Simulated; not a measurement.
Entries from a set of simulations; values are calculated unless marked as measured.

**How GaCo (Pm-3m) expands on warming**

The structure is cubic, space group Pm-3m (No. 221). Conventional cell: a = 2.809 Å, b = 2.809 Å, c = 2.809 Å, α = 90.00°, β = 90.00°, γ = 90.00°. Nearest to Ga lie 8 Co at 2.43 Å. Co has 8 Ga at 2.43 Å nearest. Farther neighbours are not listed.

```
Ga Co
1.0
     2.80945    0.00000    0.00000
     0.00000    2.80945    0.00000
     0.00000    0.00000    2.80945
Ga Co
1 1
Cartesian
  1.4047 1.4047 1.4047
  0.0000 0.0000 0.0000
```

* method: DFT LDA, scalar-relativistic, plane waves, PAW
* program: unnamed code
* settings of one run: cutoff 487.2 eV, 16×16×16 k-mesh, Methfessel-Paxton occupations, smearing width 0.2 eV, search for lower states off, highest temperature 530 K, 4×4×4 q-mesh, PAW set soft 2
* cost: 5 runs, 51 min in all on 8 threads of Arm Neoverse N1, shared host (the runs of this entry)
* notes: The program’s warnings: thermal expansion settings. The run has no spin polarisation although the cell holds an element with an open d or f shell; a magnetic state could change the volume and the force constants.
* settings of these figures: LDA, 487.2 eV, k 16×16×16, q 4×4×4
* volume expansion coefficient at 298 K: 36.86 1e-6/K
* C_P at 298 K: 24.13 J/mol-atom/K
* entropy at 298 K: 29.19 J/mol-atom/K
* isothermal bulk modulus at 298 K: 204.9 GPa
* Grüneisen parameter at 298 K: 2.165
* volume at 298 K: 11.22 Å³/atom
* principal linear expansion coefficients at 298 K: 12.29, 12.29, 12.29 1e-6/K

Near room temperature GaCo expands by 36.9 × 10⁻⁶/K in volume by LDA, with C_P = 24.1 J/(mol K) per mole of atoms and B_T = 205 GPa. C_P at room temperature is 97 % of the classical 3R an atom; C_V is 94 %, and the rest is expansion work. In this metal the study includes the electrons' free energy, which adds a term that grows with temperature, so the heat capacities need not level off at 3R.

[Logs are printed without paths, hosts, clocks, repeated set-up lines and the standing remarks that a program may print on its own settings, such as how far it seeks lower states.]

[Hosts, paths, dates, database ids (printed as entryN), source tags and the programs' standing remarks are cut or masked in the printed files.]

[A step with changed settings may run another functional than the one named; its input shows which.]
